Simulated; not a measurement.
# From HSE06 to G0W0: H4C2SeSO2 (Pc)

Aim: the quasiparticle gap of H4C2SeSO2 (Pc), starting from HSE06.

Method: HSE06, then G0W0 on it, plane waves, PAW, in the unnamed code.

## Step 1: The structure

Symmetry: Pc, No. 7, monoclinic system. The conventional cell has a = 5.620 Å, b = 5.429 Å, c = 8.799 Å, α = 90.00°, β = 117.82°, γ = 90.00°. H has 1 C at 1.09 Å nearest. Nearest to H lie 1 C at 1.09 Å. Nearest to C lie 2 H at 1.09 Å and 1 S at 1.80 Å and 1 Se at 1.98 Å. Nearest to C lie 2 H at 1.09 Å and 1 S at 1.79 Å and 1 Se at 1.99 Å. Farther neighbours and most contacts between anions are not listed.

Geometry: measured cell, ions relaxed with PBE. The runs that relaxed it are not among those shown.

The logs state that the PAW files were generated under PBE.

## Step 2: The starting point: HSE06

HSE06 mixes in a quarter of exact exchange at short range.

This step: DFT, HSE06, plane waves, PAW; PAW set soft_1.

Input file input.yaml:

```yaml
crystal:
  lattice:
    - [5.6201, 0.0, 0.0]
    - [0.0, 5.429, 0.0]
    - [-4.1064155037, 0.0, 7.782155437]
  atoms:
    - { symbol: H, position: [0.9903275064, 0.7473635647, 0.4660418871] }
    - { symbol: H, position: [0.9903275064, 0.2526364353, 0.9660418871] }
    - { symbol: H, position: [0.9526666536, 0.4949916995, 0.3188623577] }
    - { symbol: H, position: [0.9526666536, 0.5050083005, 0.8188623577] }
    - { symbol: H, position: [0.3242621606, 0.9254302466, -0.0008390993] }
    - { symbol: H, position: [0.3242621606, 0.0745697534, 0.4991609007] }
    - { symbol: H, position: [0.4578783155, 0.1133202744, 0.1941292844] }
    - { symbol: H, position: [0.4578783155, 0.8866797256, 0.6941292844] }
    - { symbol: C, position: [0.8719629278, 0.6686019466, 0.3380623345] }
    - { symbol: C, position: [0.8719629278, 0.3313980534, 0.8380623345] }
    - { symbol: C, position: [0.4713629967, 0.9401030733, 0.1349322238] }
    - { symbol: C, position: [0.4713629967, 0.0598969267, 0.6349322238] }
    - { symbol: Se, position: [0.4847737869, 0.6468803937, 0.274117174] }
    - { symbol: Se, position: [0.4847737869, 0.3531196063, 0.774117174] }
    - { symbol: S, position: [0.8080090367, 0.8871242417, 0.1698405285] }
    - { symbol: S, position: [0.8080090367, 0.1128757583, 0.6698405285] }
    - { symbol: O, position: [0.9794800703, 0.1049310127, 0.2322299963] }
    - { symbol: O, position: [0.9794800703, 0.8950689873, 0.7322299963] }
    - { symbol: O, position: [0.8018265455, 0.7599013105, 0.0217933131] }
    - { symbol: O, position: [0.8018265455, 0.2400986895, 0.5217933131] }
kpoints:
  mp_grid: { grid: [4, 4, 2] }
  band_path:
    path:
      - [0.0, 0.0, 0.0]
      - [0.0, 0.5, 0.0]
      - [0.0, 0.5, 0.5]
      - [0.0, 0.0, 0.5]
      - [-0.5, 0.0, 0.5]
      - [-0.5, 0.5, 0.5]
      - [-0.5, 0.5, 0.0]
      - [-0.5, 0.0, 0.0]
      - [-0.5, 0.45, 0.0]
    npoints: 1
hamiltonian:
  xc: hse06
  pseudopotentials: { kind: paw, paw: { folder: soft_1 } }
scf:
  occupations: { method: fixed }
  n_extra_bands: 10
output:
  eigenvalues: true
```

Started as:

```sh
$ dft run input.yaml --threads 2 --pin off --max-ram 92160MiB --backend cuda --events-out ev --progress --plain --runs-dir out --devices 1 --max-vram 13GiB
```

Numbers of over 12 decimals in the logs are rounded to 6 here.

The log of the run:

```text
scf.n_extra_bands = 10 over 46 filled bands (N_el = 92.0): the run solves 56 bands
GPUs: using 1 of 1 available (devices: 1).
Engine: dft, x86_64-unknown-linux-gnu
Pseudopotentials: kind: paw
Pseudopotential: H, paw, valence charge 1, recommended cutoff 420 eV (normal), soft_1/H.paw
Pseudopotential: C, paw, valence charge 4, recommended cutoff 420 eV (normal), soft_1/C.paw
Pseudopotential: Se, paw, valence charge 16, recommended cutoff 420 eV (normal), soft_1/Se.paw
Pseudopotential: S, paw, valence charge 6, recommended cutoff 420 eV (normal), soft_1/S.paw
Pseudopotential: O, paw, valence charge 6, recommended cutoff 420 eV (normal), soft_1/O.paw
Functional definition: HSE06
  parameter a = 0.25
  parameter omega = 0.11/bohr
  exchange = pbe_x - a*pbe_x_sr(omega) + a*exact_x_sr(omega)
  correlation = pbe_c
davidson cushion auto → on  (no smearing: the cushion is to keep the highest requested band from converging to the state above it; pin scf.eigensolver.cushion to override)
device memory: the entry about to start is reckoned to put 2.9 GiB on a device that reports 36.2 GiB free (of which the cap on the GPU budget leaves the run 13.0 GiB)
GPU FFT provider: cuFFT
GPU libraries: cuBLAS 13.8.2, cuFFT 12.4.0, cuSOLVER 12.3.4
Crystal: 20 atoms, lattice volume = 237.445 Å³
Basis set: ecut = 420 eV, 4629 PW (Γ)
Bands: 56, of which v1, the nominal top of the filled ones, is band 46 counted from 1 (45 counted from 0)
Symmetry: 2 space group operations
Space group: Pc (ITA 7), of the structure as read, at distance tolerance 6.2e-5 Å
k-points: 18 of 32 (time reversal used)
Non-local potential: H, projectors of the file, l = 0: 2, l = 1: 1
Non-local potential: C, projectors of the file, l = 0: 2, l = 1: 2, l = 2: 1
Non-local potential: Se, projectors of the file, l = 0: 2, l = 1: 2, l = 2: 3, l = 3: 1
Non-local potential: S, projectors of the file, l = 0: 2, l = 1: 2, l = 2: 1
Non-local potential: O, projectors of the file, l = 0: 2, l = 1: 2, l = 2: 1
PAW form: soft (Blöchl's): semilocal exchange-correlation on the pseudo side does not see the compensation charge
PAW frozen core: C, regenerated for the run's functional, and the local potential with it (the file was generated under x = pbe(κ = 0.804, μ = 0.219515), c = pbe(β = 0.066725))
PAW frozen core: Se, regenerated for the run's functional, and the local potential with it (the file was generated under x = pbe(κ = 0.804, μ = 0.219515), c = pbe(β = 0.066725))
PAW frozen core: S, regenerated for the run's functional, and the local potential with it (the file was generated under x = pbe(κ = 0.804, μ = 0.219515), c = pbe(β = 0.066725))
PAW frozen core: O, regenerated for the run's functional, and the local potential with it (the file was generated under x = pbe(κ = 0.804, μ = 0.219515), c = pbe(β = 0.066725))
PAW one-centre angular grid: H, 110 points (default); XC on 64 Gauss nodes
PAW one-centre angular grid: C, 110 points (default); XC on 64 Gauss nodes
PAW one-centre angular grid: Se, 590 points (default); XC on 64 Gauss nodes
PAW one-centre angular grid: S, 110 points (default); XC on 64 Gauss nodes
PAW one-centre angular grid: O, 110 points (default); XC on 96 Gauss nodes
Initial density: superposition of atomic densities (chi_scale 0.1, normalization cell, long waves kept (reshape's long-wave potential 0.22 eV rms))
Initial wavefunctions: pseudopotential atomic-orbital guess
GPU buffer pool allocated for 96000 grid points (all kernels)
GPU transforms: local potential and band sums: pruned to the plane-wave sphere, on 40×40×60
Functional: x = pbe(κ = 0.804, μ = 0.219515), c = pbe(β = 0.066725), warm-up for x = pbe(κ = 0.804, μ = 0.219515) + 0.25 (exact − pbe) at short range (hse, ω = 0.207870 Å⁻¹), c = pbe(β = 0.066725); HSE06 as pw.x's `hse` composes it (authors' and Libxc's form: `xc: wpbeh`)
SCF iter   1: F=—  HF=-16149.648128 eV  |F-HF|=—  |Δ(HF+E_count)|=         —  Δρ=1.11e-1  dr2=3.66e1  ethr=1.00e-1  ⟨swp⟩=5.2  Hψ=3504  notcnv=0
preconditioner: auto → none  [insulator: Δε(μ)=3.355 eV  Ē_g=12.995 eV  n_scr=46 (ndim 8)  ℏωp=20.4 eV  f_vac=0.033]
SCF iter   2: F=—  HF=-16140.203847 eV  |F-HF|=—  |Δ(HF+E_count)|=    9.44e0  Δρ=5.76e-2  dr2=6.86e0  ethr=3.97e-2  ⟨swp⟩=4.0  Hψ=2891  notcnv=0
SCF iter   3: F=—  HF=-16138.614906 eV  |F-HF|=—  |Δ(HF+E_count)|=    1.59e0  Δρ=2.43e-2  dr2=8.40e-1  ethr=7.45e-3  ⟨swp⟩=3.2  Hψ=2646  notcnv=0
SCF iter   4: F=—  HF=-16138.557923 eV  |F-HF|=—  |Δ(HF+E_count)|=   5.70e-2  Δρ=1.33e-2  dr2=4.25e-1  ethr=9.13e-4  ⟨swp⟩=3.2  Hψ=2861  notcnv=0
iter 5 solved again at ethr=7.87e-6 eV; its pass at ethr=4.62e-4 eV (dr2=7.24e-3 eV) is discarded
SCF iter   5: F=—  HF=-16138.464501 eV  |F-HF|=—  |Δ(HF+E_count)|=   9.34e-2  Δρ=2.28e-3  dr2=6.18e-3  ethr=7.87e-6  ⟨swp⟩=4.6  Hψ=5757  notcnv=0
eigensolver tolerance schedule: the retry pair's looser diagonalisation over-reported the residual by 0.17 of it (diagonalisation noise at 0.17 of the residual, at the tolerance the schedule requests for it); recorded, not acted on — ethr = c·dr2/N_el stays at c = 1.0e-1
SCF iter   6: F=—  HF=-16138.464693 eV  |F-HF|=—  |Δ(HF+E_count)|=   1.92e-4  Δρ=9.91e-4  dr2=1.34e-3  ethr=6.72e-6  ⟨swp⟩=3.9  Hψ=2574  notcnv=0
SCF iter   7: F=-16138.464629 eV  HF=-16138.464887 eV  |F-HF|=2.58e-4  |Δ(HF+E_count)|=   1.94e-4  Δρ=4.43e-4  dr2=3.63e-4  ethr=1.46e-6  ⟨swp⟩=3.7  Hψ=2712  notcnv=0
SCF 1 stopped early in 7 iterations: F = -16138.464629 eV  dr2 = 3.63e-4
  greatest PAW one-centre occupation: 1.000 electrons in one spin orbital (limit 2), on the Se atom at site 12 (counted from 0), in its partial waves of l = 2
device memory: the entry about to start is reckoned to put 3.8 GiB (of the 3.9 GiB reckoned in all, the device holds 0.1 GiB already) on a device that reports 39.3 GiB free (of which the cap on the GPU budget leaves the run 12.9 GiB)
GPU FFT provider: cuFFT
GPU libraries: cuBLAS 13.8.2, cuFFT 12.4.0, cuSOLVER 12.3.4
Initial density: handed on by an earlier stage of this run
Initial wavefunctions: those handed on with the density
GPU buffer pool allocated for 96000 grid points (all kernels)
GPU transforms: local potential and band sums: pruned to the plane-wave sphere, on 40×40×60
Functional: x = pbe(κ = 0.804, μ = 0.219515) + 0.25 (exact − pbe) at short range (hse, ω = 0.207870 Å⁻¹), c = pbe(β = 0.066725); HSE06 as pw.x's `hse` composes it (authors' and Libxc's form: `xc: wpbeh`)
Exchange kernel: α = 0.2500, screened, ω = 0.2079 Å⁻¹, Wigner–Seitz truncation, v(0) = 1044.4908 eV·Å³, q-mesh 4×4×2, nearest image of the exchange supercell L = 17.60 Å, pair-density grid 30×30×48, without the augmentation charges, whose exchange is taken in its separable form by FFT convolution over the k-point mesh (sized by the pseudopotential files, 36×40×54 at the most), smooth part of the exact exchange by density-matrix convolution in up to 7.03 GiB of GPU memory as planned if the GPU has room (build and FFT work areas not counted)
Frozen-core exchange: fock
SCF iter   1: F=—  HF=-16141.755617 eV  |F-HF|=—  |Δ(HF+E_count)|=         —  Δρ=7.48e-3  dr2=1.34e-1  ethr=3.95e-6  ⟨swp⟩=9.3  Hψ=5500  notcnv=0
preconditioner: auto → none  [insulator: Δε(μ)=4.215 eV  Ē_g=13.292 eV  n_scr=46 (ndim 8)  ℏωp=19.3 eV  f_vac=0.116]
SCF iter   2: F=—  HF=-16141.707924 eV  |F-HF|=—  |Δ(HF+E_count)|=   4.77e-2  Δρ=2.29e-3  dr2=1.14e-2  ethr=3.95e-6  ⟨swp⟩=5.0  Hψ=4106  notcnv=0
SCF iter   3: F=—  HF=-16141.736309 eV  |F-HF|=—  |Δ(HF+E_count)|=   2.84e-2  Δρ=1.40e-3  dr2=3.30e-3  ethr=3.95e-6  ⟨swp⟩=5.0  Hψ=3452  notcnv=0
SCF iter   4: F=—  HF=-16141.735304 eV  |F-HF|=—  |Δ(HF+E_count)|=   1.01e-3  Δρ=4.30e-4  dr2=2.98e-4  ethr=3.45e-6  ⟨swp⟩=3.1  Hψ=2633  notcnv=0
SCF iter   5: F=—  HF=-16141.735895 eV  |F-HF|=—  |Δ(HF+E_count)|=   5.92e-4  Δρ=3.76e-4  dr2=2.43e-4  ethr=2.71e-7  ⟨swp⟩=5.3  Hψ=3591  notcnv=0
SCF iter   6: F=-16141.735831 eV  HF=-16141.735837 eV  |F-HF|=5.95e-6  |Δ(HF+E_count)|=   5.78e-5  Δρ=6.13e-5  dr2=1.11e-5  ethr=2.60e-7  ⟨swp⟩=3.2  Hψ=2626  notcnv=0
SCF 2 stopped early in 6 iterations: F = -16141.735831 eV  dr2 = 1.11e-5
  greatest PAW one-centre occupation: 1.000 electrons in one spin orbital (limit 2), on the Se atom at site 13 (counted from 0), in its partial waves of l = 2
hybrid outer 1: dexx = +3.486e-2 eV, tail = 1.62e-4 eV
GPU FFT provider: cuFFT
GPU libraries: cuBLAS 13.8.2, cuFFT 12.4.0, cuSOLVER 12.3.4
GPU buffer pool allocated for 96000 grid points (all kernels)
GPU transforms: local potential and band sums: pruned to the plane-wave sphere, on 40×40×60
Exchange kernel: α = 0.2500, screened, ω = 0.2079 Å⁻¹, Wigner–Seitz truncation, v(0) = 1044.4908 eV·Å³, q-mesh 4×4×2, nearest image of the exchange supercell L = 17.60 Å, pair-density grid 30×30×48, without the augmentation charges, whose exchange is taken in its separable form by FFT convolution over the k-point mesh (sized by the pseudopotential files, 36×40×54 at the most), smooth part of the exact exchange by density-matrix convolution in up to 7.03 GiB of GPU memory as planned if the GPU has room (build and FFT work areas not counted)
Frozen-core exchange: fock
SCF iter   1: F=—  HF=-16141.735993 eV  |F-HF|=—  |Δ(HF+E_count)|=         —  Δρ=7.46e-5  dr2=9.05e-6  ethr=8.81e-7  ⟨swp⟩=5.2  Hψ=2430  notcnv=0
preconditioner: auto → none  [insulator: Δε(μ)=4.223 eV  Ē_g=13.276 eV  n_scr=46 (ndim 8)  ℏωp=19.3 eV  f_vac=0.123]
iter 2 solved again at ethr=5.85e-10 eV; its pass at ethr=8.27e-9 eV (dr2=5.38e-7 eV) is discarded
SCF iter   2: F=—  HF=-16141.735993 eV  |F-HF|=—  |Δ(HF+E_count)|=   4.00e-7  Δρ=2.25e-5  dr2=7.31e-7  ethr=5.85e-10  ⟨swp⟩=2.1  Hψ=5798  notcnv=0
SCF iter   3: F=—  HF=-16141.735995 eV  |F-HF|=—  |Δ(HF+E_count)|=   1.38e-6  Δρ=1.12e-5  dr2=3.30e-7  ethr=5.85e-10  ⟨swp⟩=6.9  Hψ=3448  notcnv=0  defer=9
SCF iter   4: F=-16141.735994 eV  HF=-16141.735994 eV  |F-HF|=1.48e-8  |Δ(HF+E_count)|=   8.83e-8  Δρ=2.82e-6  dr2=1.81e-8  ethr=3.41e-10  ⟨swp⟩=3.0  Hψ=2686  notcnv=0
SCF 3 converged in 4 iterations: F = -16141.735994 eV  dr2 = 1.81e-8
hybrid outer 2: dexx = +1.805e-6 eV, tail = 8.18e-8 eV, Δε = 2.83e-3 eV (about 9.53e-5 eV left of the loop's levels)
device memory: the entry about to start is reckoned to put 1.5 GiB on a device that reports 40.2 GiB free (of which the cap on the GPU budget leaves the run 13.0 GiB)
NSCF: frozen V_eff on 9 k-points
hybrid SCF converged: 2 outer / 10 inner (+7 warm-up), last move |dexx| = 1.81e-6 eV, tail = 8.18e-8 eV
Stability not checked: this state was not tested for a lower state beside it, because the functional holds exact exchange (a hybrid, or Hartree-Fock), whose exchange loop this test does not read (fock_operator; see scf.lower_state_search)
Free energy (F): -16141.735995 eV
Frozen-core exchange: fock
Harris-Foulkes:  -16141.735995 eV  (|F-HF|=1.48e-8)
Internal energy: -16141.735995 eV  (E = F + TS)
E sigma→0 (E₀):  -16141.735995 eV
Fermi energy:    2.102654 eV
--- Per-component energies (eV) ---
  E_band       = -1445.281379
  E_kinetic    = 1585.088588
  E_local      = -9785.943558  (includes V_loc(G=0)·N_el)
  E_nonlocal   = -345.238794
  E_hartree    = 4468.756202
  E_xc         = -721.301807
  E_vxc        = -829.136337  (∫ρ·V_xc dr)
  E_exx        = -288.259123  (= α·E_x^exact, valence–valence)
  E_paw        = -6417.017125  (= ΣΔE_a)
  E_vpaw       = -431.035610  (= ΣTr[D̂ρ^β])
  E_aug_tail   = -0.005970  (compensation charges beyond the density's cutoff)
  E_ewald      = -4635.310255
  E_core_change = -2.504152  (= ΣΔE_core)
  E_smearing   = -0.000000  (= −TS)
  E_closure    = 0.000000  (closes the sum)
  Σ components = -16141.735995   (vs F -16141.735995, Δ=-1.82e-12)
--- Band table (eV; the first three rows and the last of 18) ---
  k-point 0: bands = [... 42 lower, -0.1401, -0.1166, 1.4560, 1.5137, 7.0999, 7.4039, 8.0090, 8.0929, ... 6 higher]
  k-point 1: bands = [... 42 lower, -0.1474, -0.1474, 1.5187, 1.5187, 7.0981, 7.0981, 8.0414, 8.0414, ... 6 higher]
  k-point 2: bands = [... 42 lower, -0.2902, -0.0811, 1.5545, 1.7880, 6.8259, 7.3166, 7.9869, 8.1622, ... 6 higher]
  k-point 17: bands = [... 42 lower, -0.3983, -0.3983, 1.8352, 1.8352, 6.5807, 6.5807, 7.4120, 7.4120, ... 6 higher]
```

It took 76 s on 1 × NVIDIA H100 80GB HBM3 (shared by 6 runs) with 2 threads of AMD EPYC 7R13 (Zen 3), shared host; peak memory 1.8 GiB; 1.9 min of CPU time.

This step gave:

```yaml
gap: 4.223 eV
valence_top_at: C_2
conduction_bottom_at: Y_2
least_direct_gap: 4.463 eV
exact_exchange_fraction: 0.25
```

Over mesh and listed points the gap is 4.223 eV, from k = (-0.500, 0.500, 0.000) to k = (-0.500, 0.000, 0.000). The least direct gap found is 4.463 eV, at k = (-0.500, 0.450, 0.000).

[end of part 1 of 2]

[Paths, hosts, dates, memory and timing lines, banners, echoed tables and standing remarks are left out of the program output.]

[Logs are printed without paths, hosts, clocks, repeated set-up lines and the standing remarks that a program may print on its own settings, such as how far it seeks lower states.]

[Runs of the session that timed out or met a known fault of the program may be left out.]

[Cells called generated may have been cut or substituted from an entry of the Crystallography Open Database or the Materials Project.]

[Hosts, paths, dates, database ids (printed as entryN), source tags and the programs' standing remarks are cut or masked in the printed files.]

[Where an RPA ε∞ is given, it is that of the G0W0 mesh and is not shown converged in it. Names of k-points follow the symmetry that the program found, which can be lower than the space group named. Band edges on a path are those of the sampled points; other points can move an edge, and change direct to indirect where valleys lie close.]

[Hybrid gaps are those of their k-mesh and are not shown converged in it.]
